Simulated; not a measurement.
# MgO (Fm-3m): V_Mg-F_O, q = +1

One charge state (+1) of a complex in MgO (Fm-3m), run in a cell of 54 host atoms with 1 site emptied and F put on another atom's site.

Main program and level: unnamed code; plane-wave PAW DFT, r2SCAN; relaxation and single points of a defect supercell at fixed charge in a uniform background.

**1. The structure**

The cell holds 53 atoms: 26 Mg, 26 O and 1 F. Its edges and angles: a = 8.925 Å, b = 8.925 Å, c = 8.925 Å, α = 60.0°, β = 60.0°, γ = 60.0°. It derives from MgO (space group Fm-3m). Nearest the centre at fractional (0.583, 0.583, 0.417): F28 at 1.05 Å, Mg33 at 2.35 Å, Mg45 at 2.35 Å, O32 at 2.35 Å, Mg35 at 2.35 Å, Mg47 at 2.35 Å, O44 at 2.35 Å, O34 at 2.35 Å. The cell carries charge +1.

Structure file:

```xyz
53
Lattice="0.0000 6.3112 6.3112 6.3112 0.0000 6.3112 6.3112 6.3112 0.0000" Properties=species:S:1:pos:R:3 pbc="T T T"
Mg    0.0000    0.0000    0.0000
O     2.1037    2.1037    2.1037
Mg    2.1037    2.1037    0.0000
O     4.2075    4.2075    2.1037
Mg    4.2075    4.2075    0.0000
O     6.3112    6.3112    2.1037
Mg    2.1037    0.0000    2.1037
O     4.2075    2.1037    4.2075
Mg    4.2075    2.1037    2.1037
O     6.3112    4.2075    4.2075
Mg    6.3112    4.2075    2.1037
O     8.4150    6.3112    4.2075
Mg    4.2075    0.0000    4.2075
O     6.3112    2.1037    6.3112
Mg    6.3112    2.1037    4.2075
O     8.4150    4.2075    6.3112
Mg    8.4150    4.2075    4.2075
O    10.5187    6.3112    6.3112
Mg    0.0000    2.1037    2.1037
O     2.1037    4.2075    4.2075
Mg    2.1037    4.2075    2.1037
O     4.2075    6.3112    4.2075
Mg    4.2075    6.3112    2.1037
O     6.3112    8.4150    4.2075
Mg    2.1037    2.1037    4.2075
O     4.2075    4.2075    6.3112
Mg    4.2075    4.2075    4.2075
F     6.3112    6.3112    6.3112
Mg    6.3112    6.3112    4.2075
O     8.4150    8.4150    6.3112
Mg    4.2075    2.1037    6.3112
O     6.3112    4.2075    8.4150
Mg    6.3112    4.2075    6.3112
O     8.4150    6.3112    8.4150
Mg    8.4150    6.3112    6.3112
O    10.5187    8.4150    8.4150
Mg    0.0000    4.2075    4.2075
O     2.1037    6.3112    6.3112
Mg    2.1037    6.3112    4.2075
O     4.2075    8.4150    6.3112
Mg    4.2075    8.4150    4.2075
O     6.3112   10.5187    6.3112
Mg    2.1037    4.2075    6.3112
O     4.2075    6.3112    8.4150
Mg    4.2075    6.3112    6.3112
O     6.3112    8.4150    8.4150
Mg    6.3112    8.4150    6.3112
O     8.4150   10.5187    8.4150
Mg    4.2075    4.2075    8.4150
O     6.3112    6.3112   10.5187
O     8.4150    8.4150   10.5187
Mg    8.4150    8.4150    8.4150
O    10.5187   10.5187   10.5187
```

Known beforehand: the electronic dielectric constant, 3.24, and the static one, 10.37, from a response run on this crystal (DFPT, PBEsol) at that run's own cell.

The cell's shortest repeat is 8.9 Å.

**2. Relaxing the atoms, r2SCAN**

Each atom starts 0.05 Å or so off its site in a random direction: a symmetric start keeps its symmetry, and would miss off-centre moves and Jahn–Teller distortions. Forces are taken at one point at (¼, ¼, ¼). The cell holds 1 electron fewer than the neutral one, with a uniform background that keeps it neutral on the whole.

A first try with fixed occupations did not converge (100 cycles in all, 51 s). This run has a Fermi–Dirac width of 0.01 eV.

qp1.relax_smeared/input.yaml reads:

```yaml
crystal:
  lattice:
    - [0.0, 2.10374764, 2.10374764]
    - [2.10374764, 0.0, 2.10374764]
    - [2.10374764, 2.10374764, 0.0]
  atoms:
    - { symbol: Mg, position: [0.0, 0.0, 0.0] }
    - { symbol: O, position: [0.5, 0.5, 0.5] }
  supercell: [3, 3, 3]
  defects: [{ vacancy: 50 }, { substitution: { at: 27, symbol: F } }]
total_charge: 1
basis:
  ecutwfc: 500
  xc_grid: 2
hamiltonian:
  xc: r2scan
  pseudopotentials: { kind: paw, paw: { folder: soft_1 } }
kpoints:
  mp_grid: { grid: [1, 1, 1], shift: [0.25, 0.25, 0.25] }
scf:
  occupations: { method: fermi_dirac, width: 0.01 }
  max_iter: 100
output:
  forces: true
  charged_corrections:
    epsilon: 3.24
    static_epsilon: 10.37
    defect_position: [0.583333, 0.583333, 0.416667]
relax:
  f_tol: 0.02
  max_steps: 80
  random_displacement: { amplitude: 0.05, seed: 8877 }
checkpoint:
  write: "../qp1.relax_smeared.run"
  compress: false
  write_wavefunctions: true
  write_every: 100000
```

On the command line:

```sh
$ dft run input.yaml --threads 8 --pin off --max-ram 15073MiB --backend cpu --events-out ev --progress --plain --runs-dir out
```

Numbers of over 12 decimals in the logs are rounded to 6 here.

Log:

```text
[... repeated set-up lines and file paths are left out, and long positions are rounded to six places ...]
Engine: dft, aarch64-unknown-linux-gnu
Pseudopotentials: kind: paw
Pseudopotential: Mg, paw, valence charge 10, recommended cutoff 500 eV (meta_gga), soft_1/Mg.paw
Pseudopotential: O, paw, valence charge 6, recommended cutoff 500 eV (meta_gga), soft_1/O.paw
Pseudopotential: F, paw, valence charge 7, recommended cutoff 500 eV (meta_gga), soft_1/F.paw
Functional definition: r2SCAN
  parameter k0 = 0.174
  parameter k1 = 0.065
  parameter a1 = 4.9479
  exchange = r2scan_x(k0 = k0, k1 = k1, a1 = a1)
  correlation = r2scan_c
Crystal: 53 atoms, lattice volume = 502.776 Å³
Basis set: ecut = 500 eV, 12675 PW (Γ), exchange–correlation on 144×144×144 points (8 copies of the dense FFT grid, shifted against one another)
Bands: 264, of which v1, the nominal top of the filled ones, is band 211 counted from 1 (210 counted from 0)
Symmetry: 1 space group operations
k-points: 1
Non-local potential: Mg, projectors of the file, l = 0: 3, l = 1: 2, l = 2: 1
Non-local potential: O, projectors of the file, l = 0: 2, l = 1: 2, l = 2: 1
Non-local potential: F, projectors of the file, l = 0: 2, l = 1: 2, l = 2: 1
PAW form: soft (Blöchl's): semilocal exchange-correlation on the pseudo side does not see the compensation charge
PAW frozen core: Mg, regenerated for the run's functional (the file was generated under x = pbe(κ = 0.804, μ = 0.219515), c = pbe(β = 0.066725))
PAW frozen core: O, regenerated for the run's functional (the file was generated under x = pbe(κ = 0.804, μ = 0.219515), c = pbe(β = 0.066725))
PAW frozen core: F, regenerated for the run's functional (the file was generated under x = pbe(κ = 0.804, μ = 0.219515), c = pbe(β = 0.066725))
PAW one-centre angular grid: Mg, 302 points (default); XC on 224 Gauss nodes
PAW one-centre angular grid: O, 302 points (default); XC on 160 Gauss nodes
PAW one-centre angular grid: F, 302 points (default); XC on 160 Gauss nodes
Initial density: superposition of atomic densities (chi_scale 0.1, normalization cell, long waves kept (reshape's long-wave potential 0.48 eV rms))
Initial wavefunctions: pseudopotential atomic-orbital guess
Functional: x = r2scan, c = r2scan; τ floored in thin density (d = 2e-4 eV/Å³)
SCF iter   1: F=—  HF=-65773.062105 eV  |F-HF|=—  |Δ(HF+E_count)|=         —  Δρ=1.46e-1  dr2=1.20e2  dr2_τ=4.01e0  ethr=3.10e-3  ⟨swp⟩=6.0  Hψ=1008  notcnv=0  defer=35
preconditioner: auto → Resta (q_TF=auto, 2.650 Å⁻¹)  ε∞=3.1  [insulator: Δε(μ)=0.636 eV  Ē_g=16.665 eV  σ=0.010 eV  W_gap=1.00  n_scr=168 (ndim 8)  ℏωp=24.2 eV  f_vac=0.002  D(μ)=0.00/eV (n_scr^D=0)  ε∞_Penn≈3.1]
SCF iter   2: F=—  HF=-65769.861698 eV  |F-HF|=—  |Δ(HF+E_count)|=    3.20e0  Δρ=9.51e-2  dr2=3.04e1  dr2_τ=3.20e0  ethr=3.10e-3  ⟨swp⟩=5.0  Hψ=689  notcnv=0  defer=49
SCF iter   3: F=—  HF=-65768.324532 eV  |F-HF|=—  |Δ(HF+E_count)|=    1.54e0  Δρ=6.00e-2  dr2=1.77e1  dr2_τ=1.09e0  ethr=3.10e-3  ⟨swp⟩=4.0  Hψ=510  notcnv=0  defer=44
SCF iter   4: F=—  HF=-65769.296746 eV  |F-HF|=—  |Δ(HF+E_count)|=   9.72e-1  Δρ=5.41e-2  dr2=1.72e1  dr2_τ=1.10e0  ethr=3.10e-3  ⟨swp⟩=3.0  Hψ=423  notcnv=0  defer=43
SCF iter   5: F=—  HF=-65769.934777 eV  |F-HF|=—  |Δ(HF+E_count)|=   6.38e-1  Δρ=5.43e-2  dr2=1.74e1  dr2_τ=1.14e0  ethr=3.10e-3  ⟨swp⟩=2.0  Hψ=420  notcnv=0  defer=43
SCF iter   6: F=—  HF=-65768.554754 eV  |F-HF|=—  |Δ(HF+E_count)|=    1.38e0  Δρ=3.06e-2  dr2=5.45e0  dr2_τ=1.66e-1  ethr=3.10e-3  ⟨swp⟩=3.0  Hψ=238  notcnv=0  defer=43
SCF iter   7: F=—  HF=-65768.699745 eV  |F-HF|=—  |Δ(HF+E_count)|=   1.45e-1  Δρ=3.31e-2  dr2=6.58e0  dr2_τ=3.55e-1  ethr=1.29e-3  ⟨swp⟩=2.0  Hψ=397  notcnv=0  defer=43
SCF iter   8: F=—  HF=-65768.624406 eV  |F-HF|=—  |Δ(HF+E_count)|=   7.53e-2  Δρ=3.93e-2  dr2=1.07e1  dr2_τ=4.17e-1  ethr=1.29e-3  ⟨swp⟩=3.0  Hψ=231  notcnv=0  defer=43
SCF iter   9: F=—  HF=-65768.253308 eV  |F-HF|=—  |Δ(HF+E_count)|=   3.71e-1  Δρ=1.53e-2  dr2=1.40e0  dr2_τ=6.27e-2  ethr=1.29e-3  ⟨swp⟩=2.0  Hψ=227  notcnv=0  defer=43
SCF iter  10: F=—  HF=-65768.268767 eV  |F-HF|=—  |Δ(HF+E_count)|=   1.55e-2  Δρ=2.32e-2  dr2=3.43e0  dr2_τ=1.17e-1  ethr=3.31e-4  ⟨swp⟩=2.0  Hψ=312  notcnv=0  defer=43  recentre
SCF iter  11: F=—  HF=-65768.408628 eV  |F-HF|=—  |Δ(HF+E_count)|=   1.40e-1  Δρ=3.03e-2  dr2=6.54e0  dr2_τ=1.67e-1  ethr=3.31e-4  ⟨swp⟩=3.0  Hψ=236  notcnv=0  defer=43
SCF iter  12: F=—  HF=-65768.200795 eV  |F-HF|=—  |Δ(HF+E_count)|=   2.08e-1  Δρ=1.58e-2  dr2=1.68e0  dr2_τ=3.24e-2  ethr=3.31e-4  ⟨swp⟩=2.0  Hψ=229  notcnv=0  defer=43
SCF iter  13: F=—  HF=-65768.180048 eV  |F-HF|=—  |Δ(HF+E_count)|=   2.07e-2  Δρ=1.49e-2  dr2=1.35e0  dr2_τ=4.53e-2  ethr=3.31e-4  ⟨swp⟩=2.0  Hψ=305  notcnv=0  defer=43
SCF iter  14: F=—  HF=-65768.171966 eV  |F-HF|=—  |Δ(HF+E_count)|=   8.08e-3  Δρ=9.02e-3  dr2=5.23e-1  dr2_τ=2.66e-2  ethr=3.20e-4  ⟨swp⟩=1.0  Hψ=221  notcnv=0  defer=43
SCF iter  15: F=—  HF=-65768.158561 eV  |F-HF|=—  |Δ(HF+E_count)|=   1.34e-2  Δρ=5.43e-3  dr2=1.82e-1  dr2_τ=2.26e-3  ethr=1.24e-4  ⟨swp⟩=1.0  Hψ=221  notcnv=0  defer=43
SCF iter  16: F=—  HF=-65768.161247 eV  |F-HF|=—  |Δ(HF+E_count)|=   2.69e-3  Δρ=9.06e-3  dr2=6.07e-1  dr2_τ=1.81e-2  ethr=4.31e-5  ⟨swp⟩=2.0  Hψ=222  notcnv=0  defer=43  recentre
SCF iter  17: F=—  HF=-65768.156112 eV  |F-HF|=—  |Δ(HF+E_count)|=   5.14e-3  Δρ=3.36e-3  dr2=7.46e-2  dr2_τ=2.83e-3  ethr=4.31e-5  ⟨swp⟩=1.0  Hψ=221  notcnv=0  defer=43
SCF iter  18: F=—  HF=-65768.156607 eV  |F-HF|=—  |Δ(HF+E_count)|=   4.96e-4  Δρ=4.09e-3  dr2=1.00e-1  dr2_τ=3.48e-3  ethr=1.77e-5  ⟨swp⟩=2.0  Hψ=222  notcnv=0  defer=43
SCF iter  19: F=—  HF=-65768.155274 eV  |F-HF|=—  |Δ(HF+E_count)|=   1.33e-3  Δρ=1.63e-3  dr2=1.50e-2  dr2_τ=1.97e-4  ethr=1.77e-5  ⟨swp⟩=1.0  Hψ=221  notcnv=0  defer=43
SCF iter  20: F=—  HF=-65768.154955 eV  |F-HF|=—  |Δ(HF+E_count)|=   3.18e-4  Δρ=5.55e-4  dr2=1.66e-3  dr2_τ=4.21e-5  ethr=3.55e-6  ⟨swp⟩=1.0  Hψ=221  notcnv=0  defer=43
SCF iter  21: F=—  HF=-65768.155552 eV  |F-HF|=—  |Δ(HF+E_count)|=   5.97e-4  Δρ=5.20e-4  dr2=1.60e-3  dr2_τ=6.05e-5  ethr=3.93e-7  ⟨swp⟩=1.0  Hψ=264  notcnv=0  defer=43
SCF iter  22: F=—  HF=-65768.155544 eV  |F-HF|=—  |Δ(HF+E_count)|=   7.92e-6  Δρ=4.34e-4  dr2=1.25e-3  dr2_τ=2.00e-5  ethr=3.78e-7  ⟨swp⟩=1.0  Hψ=221  notcnv=0  defer=43
SCF iter  23: F=—  HF=-65768.155528 eV  |F-HF|=—  |Δ(HF+E_count)|=   1.58e-5  Δρ=6.20e-5  dr2=2.13e-5  dr2_τ=9.52e-7  ethr=2.96e-7  ⟨swp⟩=1.0  Hψ=221  notcnv=0  defer=43
SCF iter  24: F=—  HF=-65768.155528 eV  |F-HF|=—  |Δ(HF+E_count)|=   1.69e-7  Δρ=4.63e-5  dr2=1.37e-5  dr2_τ=4.00e-7  ethr=5.04e-9  ⟨swp⟩=1.0  Hψ=221  notcnv=0  defer=43
[...]
relax step   3: F+E_penalty+E_count = -65769.75064697 eV  Δ(F+E_penalty+E_count) = -4.779e-1 eV  max|allowed force component| = 2.236e-1 eV/Å  Δτ_max = 0.0737 Å  (16 SCF iters, dr2 threshold 2.72e-5 eV, accepted)
relax step   4: F+E_penalty+E_count = -65769.75657593 eV  Δ(F+E_penalty+E_count) = -5.929e-3 eV  max|allowed force component| = 1.386e-1 eV/Å  Δτ_max = 0.0203 Å  (13 SCF iters, dr2 threshold 5.74e-6 eV, accepted)
relax step   5: F+E_penalty+E_count = -65769.76102352 eV  Δ(F+E_penalty+E_count) = -4.448e-3 eV  max|allowed force component| = 2.439e-2 eV/Å  Δτ_max = 0.0085 Å  (12 SCF iters, dr2 threshold 2.21e-6 eV, accepted)
SCF iter   1: F=—  HF=-65769.760879 eV  |F-HF|=—  |Δ(HF+E_count)|=         —  Δρ=9.57e-4  dr2=6.14e-3  dr2_τ=8.95e-4  ethr=4.88e-6  ⟨swp⟩=5.0  Hψ=446  notcnv=0  defer=43
SCF iter   2: F=—  HF=-65769.760854 eV  |F-HF|=—  |Δ(HF+E_count)|=   2.53e-5  Δρ=5.18e-4  dr2=1.48e-3  dr2_τ=5.32e-5  ethr=1.46e-6  ⟨swp⟩=1.0  Hψ=304  notcnv=0  defer=43
SCF iter   3: F=—  HF=-65769.760765 eV  |F-HF|=—  |Δ(HF+E_count)|=   8.88e-5  Δρ=3.67e-4  dr2=8.08e-4  dr2_τ=1.84e-5  ethr=3.51e-7  ⟨swp⟩=1.0  Hψ=221  notcnv=0  defer=43
SCF iter   4: F=—  HF=-65769.760758 eV  |F-HF|=—  |Δ(HF+E_count)|=   6.61e-6  Δρ=1.76e-4  dr2=2.40e-4  dr2_τ=3.75e-6  ethr=1.91e-7  ⟨swp⟩=1.0  Hψ=221  notcnv=0  defer=43
SCF iter   5: F=—  HF=-65769.760764 eV  |F-HF|=—  |Δ(HF+E_count)|=   5.50e-6  Δρ=1.39e-4  dr2=1.57e-4  dr2_τ=1.62e-6  ethr=5.69e-8  ⟨swp⟩=1.0  Hψ=221  notcnv=0  defer=43
SCF iter   6: F=—  HF=-65769.760773 eV  |F-HF|=—  |Δ(HF+E_count)|=   9.55e-6  Δρ=6.92e-5  dr2=3.57e-5  dr2_τ=5.70e-7  ethr=3.72e-8  ⟨swp⟩=1.0  Hψ=221  notcnv=0  defer=43
SCF iter   7: F=—  HF=-65769.761320 eV  |F-HF|=—  |Δ(HF+E_count)|=   5.47e-4  Δρ=3.87e-5  dr2=8.64e-6  dr2_τ=1.46e-7  ethr=8.46e-9  ⟨swp⟩=2.0  Hψ=233  notcnv=0  defer=43
SCF iter   8: F=—  HF=-65769.761320 eV  |F-HF|=—  |Δ(HF+E_count)|=   2.38e-7  Δρ=3.06e-5  dr2=6.49e-6  dr2_τ=7.98e-8  ethr=2.05e-9  ⟨swp⟩=1.0  Hψ=221  notcnv=0  defer=43
SCF iter   9: F=—  HF=-65769.761319 eV  |F-HF|=—  |Δ(HF+E_count)|=   4.26e-7  Δρ=2.29e-5  dr2=3.81e-6  dr2_τ=4.67e-8  ethr=1.54e-9  ⟨swp⟩=1.0  Hψ=221  notcnv=0  defer=43
SCF iter  10: F=—  HF=-65769.761319 eV  |F-HF|=—  |Δ(HF+E_count)|=   5.53e-7  Δρ=1.23e-5  dr2=9.66e-7  dr2_τ=1.79e-8  ethr=9.03e-10  ⟨swp⟩=2.0  Hψ=258  notcnv=0  defer=43
SCF iter  11: F=—  HF=-65769.761319 eV  |F-HF|=—  |Δ(HF+E_count)|=   7.75e-8  Δρ=6.64e-6  dr2=2.78e-7  dr2_τ=5.76e-9  ethr=2.29e-10  ⟨swp⟩=2.0  Hψ=271  notcnv=0  defer=43
SCF iter  12: F=—  HF=-65769.761319 eV  |F-HF|=—  |Δ(HF+E_count)|=   9.76e-9  Δρ=5.18e-6  dr2=1.72e-7  dr2_τ=2.72e-9  ethr=6.59e-11  ⟨swp⟩=1.0  Hψ=221  notcnv=0  defer=43
SCF iter  13: F=-65769.761319 eV  HF=-65769.761319 eV  |F-HF|=6.89e-8  |Δ(HF+E_count)|=   9.62e-9  Δρ=3.58e-6  dr2=8.09e-8  dr2_τ=1.41e-9  ethr=2.37e-11  ⟨swp⟩=2.0  Hψ=676  notcnv=0
SCF 6 converged in 13 iterations: F = -65769.761319 eV  dr2 = 8.09e-8
relax step   6: F+E_penalty+E_count = -65769.76131862 eV  Δ(F+E_penalty+E_count) = -2.951e-4 eV  max|allowed force component| = 3.376e-3 eV/Å  Δτ_max = 0.0019 Å  (13 SCF iters, accepted)
NSCF: frozen V_eff on 1 k-points
the band table was solved once a step of the walk had ended and its energy, with any forces and stress, was formed, with the checks that follow a solve (1006 applications of the Hamiltonian). They found nothing against the state; [...]
iter 1 solved again at ethr=1.94e-11 eV; its pass at ethr=3.10e-3 eV (dr2=8.18e-8 eV) is discarded
SCF iter   1: F=—  HF=-65769.761319 eV  |F-HF|=—  |Δ(HF+E_count)|=         —  Δρ=3.57e-6  dr2=8.06e-8  dr2_τ=1.41e-9  ethr=1.94e-11  ⟨swp⟩=1.0  Hψ=734  notcnv=0
SCF iter   2: F=-65769.761319 eV  HF=-65769.761319 eV  |F-HF|=5.15e-8  |Δ(HF+E_count)|=   3.84e-9  Δρ=3.04e-6  dr2=5.97e-8  dr2_τ=8.25e-10  ethr=1.91e-11  ⟨swp⟩=3.0  Hψ=586  notcnv=0
SCF 7 converged in 2 iterations: F = -65769.761319 eV  dr2 = 5.97e-8
NSCF: frozen V_eff on 1 k-points
the band table was solved once a step of the walk had ended and its energy, with any forces and stress, was formed, with the checks that follow a solve (791 applications of the Hamiltonian). They found nothing against the state; [...]
SCF converged after 2 iterations
Free energy (F): -65769.761319 eV
Harris-Foulkes:  -65769.761319 eV  (|F-HF|=5.15e-8)
Internal energy: -65769.733792 eV  (E = F + TS)
E sigma→0 (E₀):  -65769.747555 eV
Entropy (-TS):   -0.027526 eV (-0.519 meV/atom)
Fermi energy:    7.268458 eV
--- Per-component energies (eV) ---
  E_band       = -8317.239380
  E_kinetic    = 6536.160029
  E_local      = -45714.846458  (includes V_loc(G=0)·N_el)
  E_nonlocal   = 6499.975351
  E_hartree    = 15331.577419
  E_xc         = -2628.301754
  E_vxc        = -3789.633331  (∫ρ·V_xc dr)
  E_paw        = -12405.432629  (= ΣΔE_a)
  E_vpaw       = -2756.378063  (= ΣTr[D̂ρ^β])
  E_aug_tail   = 0.007270  (compensation charges beyond the density's cutoff)
  E_vtau       = 244.321257  (kinetic-family band-sum trace: ∫τ·v_τ [+ j·A + Jᵃ·Aᵃ] dr)
  E_ewald      = -33387.329749
  E_core_change = -1.543271  (= ΣΔE_core)
  E_smearing   = -0.027526  (= −TS)
  E_closure    = 0.000000  (closes the sum)
  E_deformation_potential = 17.838245  (in the stress; not in F)
  Σ components = -65769.761319   (vs F -65769.761319, Δ=0.00e0)
--- Forces (eV/Å), atoms counted from 1 ---
  atom   1  Mg     0.00031785     0.00057060    -0.00211536
  atom   2  O     -0.00009212    -0.00065762    -0.00043014
  [... 25 atoms left out ...]
  atom  28  F      0.00269051     0.00175557    -0.00226688
  atom  29  Mg     0.00132972     0.00090513     0.00285131
  [... 2 atoms left out ...]
  atom  32  O     -0.00063106     0.00010305    -0.00162814
  atom  33  Mg    -0.00231838     0.00004362    -0.00117438
  atom  34  O     -0.00058071    -0.00010686    -0.00040841
  atom  35  Mg    -0.00334406     0.00230711     0.00108559
  [... 8 atoms left out ...]
  atom  44  O      0.00076728    -0.00038564    -0.00166478
  atom  45  Mg    -0.00178842    -0.00198241    -0.00184258
  atom  46  O      0.00052845     0.00024985    -0.00136334
  atom  47  Mg     0.00246638    -0.00298085     0.00175468
  [... 6 atoms left out ...]
  max |Σ_I F_I| component: 4.41e-3 eV/Å
--- Charged-cell corrections in eV (Makov–Payne, q = +1.000 e, ε = 10.370) ---
  F (periodic)     = -65769.761319  (uncorrected; the corrections below are reported, never added to it)
  E_corr1          = +0.252188  (monopole, q²α_M/2εL)
  F Makov-Payne    = -65769.509131  (F + E_corr1; no measured alignment; for a localised charge, not one spread in a band: unchecked)
  no potential alignment in this run, which stands beside a crystal: run the host's input off dft write-host-input, and read the two finished runs by dft place-levels (neither reads a slab, a wire or a sheet, whose cell leaves a vacuum)
--- Band table (eV) ---
  k-point 0: bands = ["-67.8219", "-67.8209", "-67.8054", "-67.8044", [... 256 left out ...] "20.8557", "20.9055", "20.9400", "21.0330"]
--- Relaxed structure (6 steps of the walk, 6 accepted, 0 SCFs on fresh bases) ---
  F+E_penalty+E_count = -65769.76131862 eV   max|allowed force component| = 3.376e-3 eV/Å
  atoms:
    - { symbol: Mg, position: [0.001495, 0.001280, -0.000695] }
    - { symbol: O, position: [0.166670, 0.166453, 0.166627] }
    [... 25 atoms left out ...]
    - { symbol: F, position: [0.491494, 0.491237, 0.508620] }
    - { symbol: Mg, position: [0.328414, 0.328183, 0.672033] }
    [... 2 atoms left out ...]
    - { symbol: O, position: [0.488643, 0.841555, 0.159212] }
    - { symbol: Mg, position: [0.331194, 0.674396, 0.326319] }
    - { symbol: O, position: [0.489200, 0.841294, 0.510741] }
    - { symbol: Mg, position: [0.330942, 0.673552, 0.668804] }
    [... 8 atoms left out ...]
    - { symbol: O, position: [0.841778, 0.488427, 0.159193] }
    - { symbol: Mg, position: [0.674597, 0.331001, 0.326326] }
    - { symbol: O, position: [0.841509, 0.488997, 0.510719] }
    - { symbol: Mg, position: [0.673761, 0.330711, 0.668813] }
    [... 6 atoms left out ...]
```

Wall time 73 s (8 threads of Arm Neoverse V1, shared host); peak memory 1.6 GiB.

Relaxation path:

```
step  energy less that of the first step (eV)  largest force component (eV/Å)
   1                                   0.0000                          1.6545
   2                                  -1.1172                          0.6600
   3                                  -1.5951                          0.2236
   4                                  -1.6011                          0.1386
   5                                  -1.6055                          0.0244
   6                                  -1.6058                          0.0034
```

The atoms that moved most (Å, from the sites as typed, ahead of the random displacement, the mean shift of all atoms taken out):

```
atom      dx      dy      dz  length
 O44  -0.120   0.005  -0.017   0.121
 O32   0.005  -0.120  -0.017   0.121
 O34   0.118  -0.002  -0.015   0.119
 O46  -0.002   0.118  -0.015   0.119
 O50  -0.001  -0.001   0.110   0.110
 F28  -0.001  -0.001  -0.106   0.106
Mg37  -0.001   0.044  -0.061   0.075
Mg13   0.044  -0.001  -0.061   0.075
```

The largest force component ends at 0.0034 eV/Å, within the tolerance of 0.02 eV/Å. The energy fell by 1.61 eV, counted from the randomly displaced start.

Neighbours of the ideal centre at the end:

```
atom  distance (Å)
 F28         1.161
Mg33         2.389
Mg45         2.390
Mg35         2.391
Mg47         2.392
 O32         2.450
 O34         2.451
 O46         2.452
 O44         2.452
```

(Continued in part 2 of 2.)

[Logs are printed without paths, hosts, clocks, repeated set-up lines and the standing remarks that a program may print on its own settings, such as how far it seeks lower states.]

[Hosts, paths, dates, database ids (printed as entryN), source tags and the programs' standing remarks are cut or masked in the printed files.]

[A defect's name tells the site on which it was built; relaxed atoms can leave that site.]

[For some hosts the program warned that the k-mesh of the response run may be too coarse for force constants and the static dielectric constant; such warnings are not shown here.]
